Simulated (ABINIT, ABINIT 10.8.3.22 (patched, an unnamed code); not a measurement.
**Li2O (Fm-3m): one start, several treatments of the self-energy**

How much does the gap of Li2O (Fm-3m) depend on the approximation to the self-energy?

Main program and level: ABINIT 10.8.3.22 (patched build); LDA and many-body steps on it, plane waves.

Report form: the programs' logs are mostly left out.

### Step 1. Starting point

The structure is cubic, space group Fm-3m (No. 225). The conventional cell has a = 4.610 Å, b = 4.610 Å, c = 4.610 Å, α = 90.00°, β = 90.00°, γ = 90.00°. Nearest to Li lie 4 O at 2.00 Å. O has 8 Li at 2.00 Å nearest. Farther neighbours and most contacts between anions are not listed.

The cell and positions come from the Crystallography Open Database and are kept as given unless a step says otherwise.

### Step 2. Empty states on the mesh, 4×4×4 mesh, 85 bands

This step: ABINIT 10.8.3.22 (patched build); DFT, LDA, plane waves, norm-conserving pseudopotentials.

The sums over transitions need many empty states on a uniform mesh; this step solves for them.

Contents of run.abi:

```
acell 3*1.0 Angstrom
rprim 
  -0.000000000000 2.305000000000 2.305000000000
  2.305000000000 0.000000000000 2.305000000000
  2.305000000000 2.305000000000 -0.000000000000
ntypat 2
znucl 3 8
natom 3
typat 1 1 2
xred 
  0.250000000000 0.250000000000 0.250000000000
  0.750000000000 0.750000000000 0.750000000000
  0.000000000000 0.000000000000 0.000000000000
pp_dirpath "pseudos"
pseudos "Li.upf, O.upf"
ecut 36
ngkpt 4 4 4
nshiftk 1
shiftk 0 0 0
kptopt 1
chksymbreak 0
iscf -2
irdden 1
istwfk *1
nband 85
nbdbuf 6
tolwfr 1e-09
nstep 60
prtvol 0
indata_prefix "in"
outdata_prefix "out"
tmpdata_prefix "tmp"
```

On the command line:

```console
$ abinit run.abi > log
```

The job ended after 25 s (1 MPI rank of Arm Neoverse V1, shared host; peak memory 0.07 GiB).

Numbers from this step:

| Property | Result |
| --- | --- |
| gap | 4.840 eV |
| k of the valence top | 0, 0, 0 |
| k of the conduction bottom | 0.5, 0.5, 0 |
| least direct gap | 5.306 eV |
| k points computed | 8 |
| lowest point of the top converged band, above the valence top | 109.9971 eV |

On this mesh the gap is 4.840 eV.

The density comes from a self-consistent run that is not shown.

### Step 3. Screening, 4×4×4 mesh, 35 bands, screening to 141.5 eV

The RPA dielectric matrix is built and inverted for each q.

This step: RPA screening on LDA, plane waves, norm-conserving pseudopotentials.

run.abi: that of step 2 with these lines changed.

```diff
@@ -21,10 +21,11 @@
 chksymbreak 0
-iscf -2
-irdden 1
 istwfk *1
-nband 85
-nbdbuf 6
-tolwfr 1e-09
-nstep 60
-prtvol 0
+occopt 1
+irdwfk 1
+optdriver 3
+nband 35
+ecuteps 5.2
+inclvkb 2
+awtr 1
+symchi 1
 indata_prefix "in"
```

On the command line:

```console
$ abinit run.abi > log
```

The job ended after 8 s (1 MPI rank; peak memory 0.13 GiB).

This step gave:

```
ε∞ with local fields, on this mesh, along the program's q direction : 2.833
the same without local fields                                       : 3.083
plasma frequency                                                    : 25.99 eV
plane waves in the screening matrix                                 : 89
```

Local fields lower ε∞ by 8 %. On a Γ-centred mesh this coarse the value itself is usually too large, while a short band sum pulls it down.

### Step 4. G0W0, Godby-Needs plasmon pole

The self-energy is evaluated for the states that the input lists, and the levels follow from it, in one-shot runs by the linearised quasiparticle equation.

This step: G0W0 on LDA, plane waves, norm-conserving pseudopotentials.

run.abi: that of step 3 with these lines changed.

```diff
@@ -24,8 +24,17 @@
 irdwfk 1
-optdriver 3
+optdriver 4
 nband 35
+gwcalctyp 0
+ecutsigx 36
+symsigma 1
+nkptgw 2
+kptgw 
+  0.0000000000 0.0000000000 0.0000000000
+  0.5000000000 0.5000000000 0.0000000000
+bdgw 
+  4 10
+  5 9
 ecuteps 5.2
-inclvkb 2
-awtr 1
-symchi 1
+irdscr 1
+ppmodel 1
 indata_prefix "in"
```

On the command line:

```console
$ abinit run.abi > log
```

Elapsed: 4.2 s, on 1 MPI rank; peak memory 0.14 GiB.

This step gave:

```
G0W0 gap on the points computed              : 7.258 eV
starting gap on the mesh                     : 4.840 eV
k of the valence top                         : 0, 0, 0
k of the conduction bottom                   : 0.5, 0.5, 0
Z at the valence top                         : 0.79
Z at the conduction bottom                   : 0.859
least direct G0W0 gap on the computed points : 7.714 eV
```

The gap on the mesh goes from 4.84 eV to 7.26 eV, a correction of +2.42 eV.

### Step 5. G0W0, Hybertsen-Louie plasmon pole

run.abi: that of step 4 with these lines changed.

```diff
@@ -38,3 +38,3 @@
 irdscr 1
-ppmodel 1
+ppmodel 2
 indata_prefix "in"
```

On the command line:

```console
$ abinit run.abi > log
```

Wall time 4.1 s (1 MPI rank); peak memory 0.14 GiB.

Numbers from this step:

```yaml
g0w0_gap_on_the_points_computed: 7.523 eV
starting_gap_on_the_mesh: 4.840 eV
k_of_the_valence_top: 0, 0, 0
k_of_the_conduction_bottom: 0.5, 0.5, 0
z_at_the_valence_top: 0.85
z_at_the_conduction_bottom: 0.897
least_direct_g0w0_gap_on_the_computed_points: 8.009 eV
```

Against G0W0 in ABINIT (4×4×4 mesh, 35 bands, screening to 141.5 eV, Godby-Needs plasmon pole), the gap moves by +0.265 eV.

### Step 6. G0W0, von der Linden-Horsch plasmon pole

run.abi: that of step 5 with these lines changed.

```diff
@@ -38,3 +38,3 @@
 irdscr 1
-ppmodel 2
+ppmodel 3
 indata_prefix "in"
```

On the command line:

```console
$ abinit run.abi > log
```

Run time: 3 s. Hardware: 1 MPI rank; peak memory 0.14 GiB.

Numbers from this step:

```
G0W0 gap on the points computed              : 7.285 eV
starting gap on the mesh                     : 4.840 eV
k of the valence top                         : 0, 0, 0
k of the conduction bottom                   : 0.5, 0.5, 0
least direct G0W0 gap on the computed points : 7.839 eV
```

Against G0W0 in ABINIT (4×4×4 mesh, 35 bands, screening to 141.5 eV, Godby-Needs plasmon pole), the gap moves by +0.027 eV.

### Step 7. One-shot COHSEX

This step: one-shot COHSEX on LDA, plane waves, norm-conserving pseudopotentials.

run.abi: that of step 6 with these lines changed.

```diff
@@ -26,3 +26,3 @@
 nband 35
-gwcalctyp 0
+gwcalctyp 7
 ecutsigx 36
@@ -38,3 +38,2 @@
 irdscr 1
-ppmodel 3
 indata_prefix "in"
```

On the command line:

```console
$ abinit run.abi > log
```

The job ended after 2.2 s (1 MPI rank; peak memory 0.13 GiB).

This step gave:

```yaml
quasiparticle_gap_on_the_points_computed: 8.879 eV
starting_gap_on_the_mesh: 4.840 eV
k_of_the_valence_top: 0, 0, 0
k_of_the_conduction_bottom: 0.5, 0.5, 0
least_direct_quasiparticle_gap_on_the_computed_points: 9.446 eV
```

Against G0W0 in ABINIT (4×4×4 mesh, 35 bands, screening to 141.5 eV, Godby-Needs plasmon pole), the gap moves by +1.621 eV.

### Step 8. One-shot Hartree-Fock

This step: one-shot Hartree-Fock on LDA, plane waves, norm-conserving pseudopotentials.

run.abi: that of step 7 with these lines changed.

```diff
@@ -25,4 +25,4 @@
 optdriver 4
-nband 35
-gwcalctyp 7
+nband 10
+gwcalctyp 5
 ecutsigx 36
@@ -36,4 +36,4 @@
   5 9
-ecuteps 5.2
-irdscr 1
+ixc_sigma 40
+fftgw 31
 indata_prefix "in"
```

On the command line:

```console
$ abinit run.abi > log
```

Elapsed: 2 s, on 1 MPI rank; peak memory 0.13 GiB.

Numbers from this step:

| Quantity | Value |
| --- | --- |
| quasiparticle gap on the points computed | 15.29 eV |
| starting gap on the mesh | 4.840 eV |
| k of the valence top | 0, 0, 0 |
| k of the conduction bottom | 0.5, 0.5, 0 |
| least direct quasiparticle gap on the computed points | 15.80 eV |

Against G0W0 in ABINIT (4×4×4 mesh, 35 bands, screening to 141.5 eV, Godby-Needs plasmon pole), the gap moves by +8.031 eV.

### Step 9. Screening, 4×4×4 mesh, 35 bands, screening to 141.5 eV

This step: RPA screening on LDA, plane waves, norm-conserving pseudopotentials.

run.abi: that of step 8 with these lines changed.

```diff
@@ -24,16 +24,14 @@
 irdwfk 1
-optdriver 4
-nband 10
-gwcalctyp 5
-ecutsigx 36
-symsigma 1
-nkptgw 2
-kptgw 
-  0.0000000000 0.0000000000 0.0000000000
-  0.5000000000 0.5000000000 0.0000000000
-bdgw 
-  4 10
-  5 9
-ixc_sigma 40
-fftgw 31
+optdriver 3
+nband 35
+ecuteps 5.2
+inclvkb 2
+awtr 1
+symchi 1
+gwcalctyp 2
+nfreqre 16
+freqremax 40 eV
+nfreqim 8
+spmeth 1
+nomegasf 120
 indata_prefix "in"
```

On the command line:

```console
$ abinit run.abi > log
```

Run time: 10 s. Hardware: 1 MPI rank; peak memory 0.15 GiB.

Numbers from this step:

```yaml
eps_infinity_with_local_fields_on_this_mesh_along_the_program_s_q_direction: 2.837
the_same_without_local_fields: 3.088
plasma_frequency: 25.99 eV
plane_waves_in_the_screening_matrix: 89
```

### Step 10. G0W0, contour deformation

This step: G0W0 on LDA, plane waves, norm-conserving pseudopotentials.

run.abi: that of step 9 with these lines changed.

```diff
@@ -24,14 +24,16 @@
 irdwfk 1
-optdriver 3
+optdriver 4
 nband 35
+gwcalctyp 2
+ecutsigx 36
+symsigma 1
+nkptgw 2
+kptgw 
+  0.0000000000 0.0000000000 0.0000000000
+  0.5000000000 0.5000000000 0.0000000000
+bdgw 
+  4 10
+  5 9
 ecuteps 5.2
-inclvkb 2
-awtr 1
-symchi 1
-gwcalctyp 2
-nfreqre 16
-freqremax 40 eV
-nfreqim 8
-spmeth 1
-nomegasf 120
+irdscr 1
 indata_prefix "in"
```

On the command line:

```console
$ abinit run.abi > log
```

Run time: 3.7 s. Hardware: 1 MPI rank; peak memory 0.16 GiB.

Numbers from this step:

| Property | Result |
| --- | --- |
| G0W0 gap on the points computed | 7.256 eV |
| starting gap on the mesh | 4.840 eV |
| k of the valence top | 0, 0, 0 |
| k of the conduction bottom | 0.5, 0.5, 0 |
| least direct G0W0 gap on the computed points | 7.701 eV |

Against G0W0 in ABINIT (4×4×4 mesh, 35 bands, screening to 141.5 eV, Godby-Needs plasmon pole), the gap moves by −0.002 eV.

### Step 11. The runs together

Times are wall times on 1 MPI rank of Arm Neoverse V1, shared host, good to a factor of about two. A run's time includes the screening step that it read.

| run | mesh | bands | screening cutoff (eV) | DFT gap (eV) | gap on the mesh (eV) | direct (eV) | ε∞ used | time |
| --- | --- | --- | --- | --- | --- | --- | --- | --- |
| G0W0, Godby-Needs plasmon pole | 4×4×4 | 35 | 141.5 | 4.840 | 7.258 | 7.714 | 2.83 | 12 s |
| G0W0, Hybertsen-Louie plasmon pole | 4×4×4 | 35 | 141.5 | 4.840 | 7.523 | 8.009 | 2.83 | 12 s |
| G0W0, von der Linden-Horsch plasmon pole | 4×4×4 | 35 | 141.5 | 4.840 | 7.285 | 7.839 | 2.83 | 11 s |
| one-shot COHSEX | 4×4×4 | 35 | 141.5 | 4.840 | 8.879 | 9.446 | 2.83 | 10 s |
| one-shot Hartree-Fock | 4×4×4 | - | - | 4.840 | 15.289 | 15.803 | - | 2 s |
| G0W0, contour deformation | 4×4×4 | 35 | 141.5 | 4.840 | 7.256 | 7.701 | 2.84 | 14 s |

### Step 12. What came out

| Item | Value |
| --- | --- |
| G0W0, Godby-Needs plasmon pole | 7.258 eV |
| G0W0, Hybertsen-Louie plasmon pole | 7.523 eV |
| G0W0, von der Linden-Horsch plasmon pole | 7.285 eV |
| one-shot COHSEX | 8.879 eV |
| one-shot Hartree-Fock | 15.289 eV |
| G0W0, contour deformation | 7.256 eV |
| known limits | not at the basis limit; coarse k mesh |

What this shows: G0W0, Hybertsen-Louie plasmon pole: +0.265 eV against G0W0, Godby-Needs plasmon pole. G0W0, von der Linden-Horsch plasmon pole: +0.027 eV against G0W0, Godby-Needs plasmon pole. One-shot COHSEX: +1.621 eV against G0W0, Godby-Needs plasmon pole. One-shot Hartree-Fock: +8.031 eV against G0W0, Godby-Needs plasmon pole. G0W0, contour deformation: −0.002 eV against G0W0, Godby-Needs plasmon pole. Bare exchange alone opens the gap to 15.29 eV; against G0W0, correlation takes back 8.03 eV. Static COHSEX lies above G0W0: it lacks the factor Z and overstates the Coulomb hole of the filled states. Bands and cutoff are finite, so the gap is not at the basis limit. The miss can reach some tenths of an eV and take either sign; the mesh is an error of its own. In the G0W0 runs levels were corrected at 2 k points alone, so a gap called «on the mesh» is the least over those, and an edge elsewhere would be missed. The 4×4×4 mesh is coarse for this cell, which bears on the long-range parts of exchange and screening.

[Paths, hosts, dates, memory and timing lines, banners, echoed tables and standing remarks are left out of the program output.]

[Logs are printed without paths, hosts, clocks, repeated set-up lines and the standing remarks that a program may print on its own settings, such as how far it seeks lower states.]

[Runs of the session that timed out or met a known fault of the program may be left out.]

[Hosts, paths, dates, database ids (printed as entryN), source tags and the programs' standing remarks are cut or masked in the printed files.]

[G0W0 gaps are taken among the corrected bands and points alone; a level outside them can change the order at an edge.]

[Where the unnamed code stands beside ABINIT at settings called matched, ABINIT's density can come from a denser mesh and the files from another edition; pairs whose starting gaps differed by over 0.03 eV were left out, so agreement reads better than it is.]
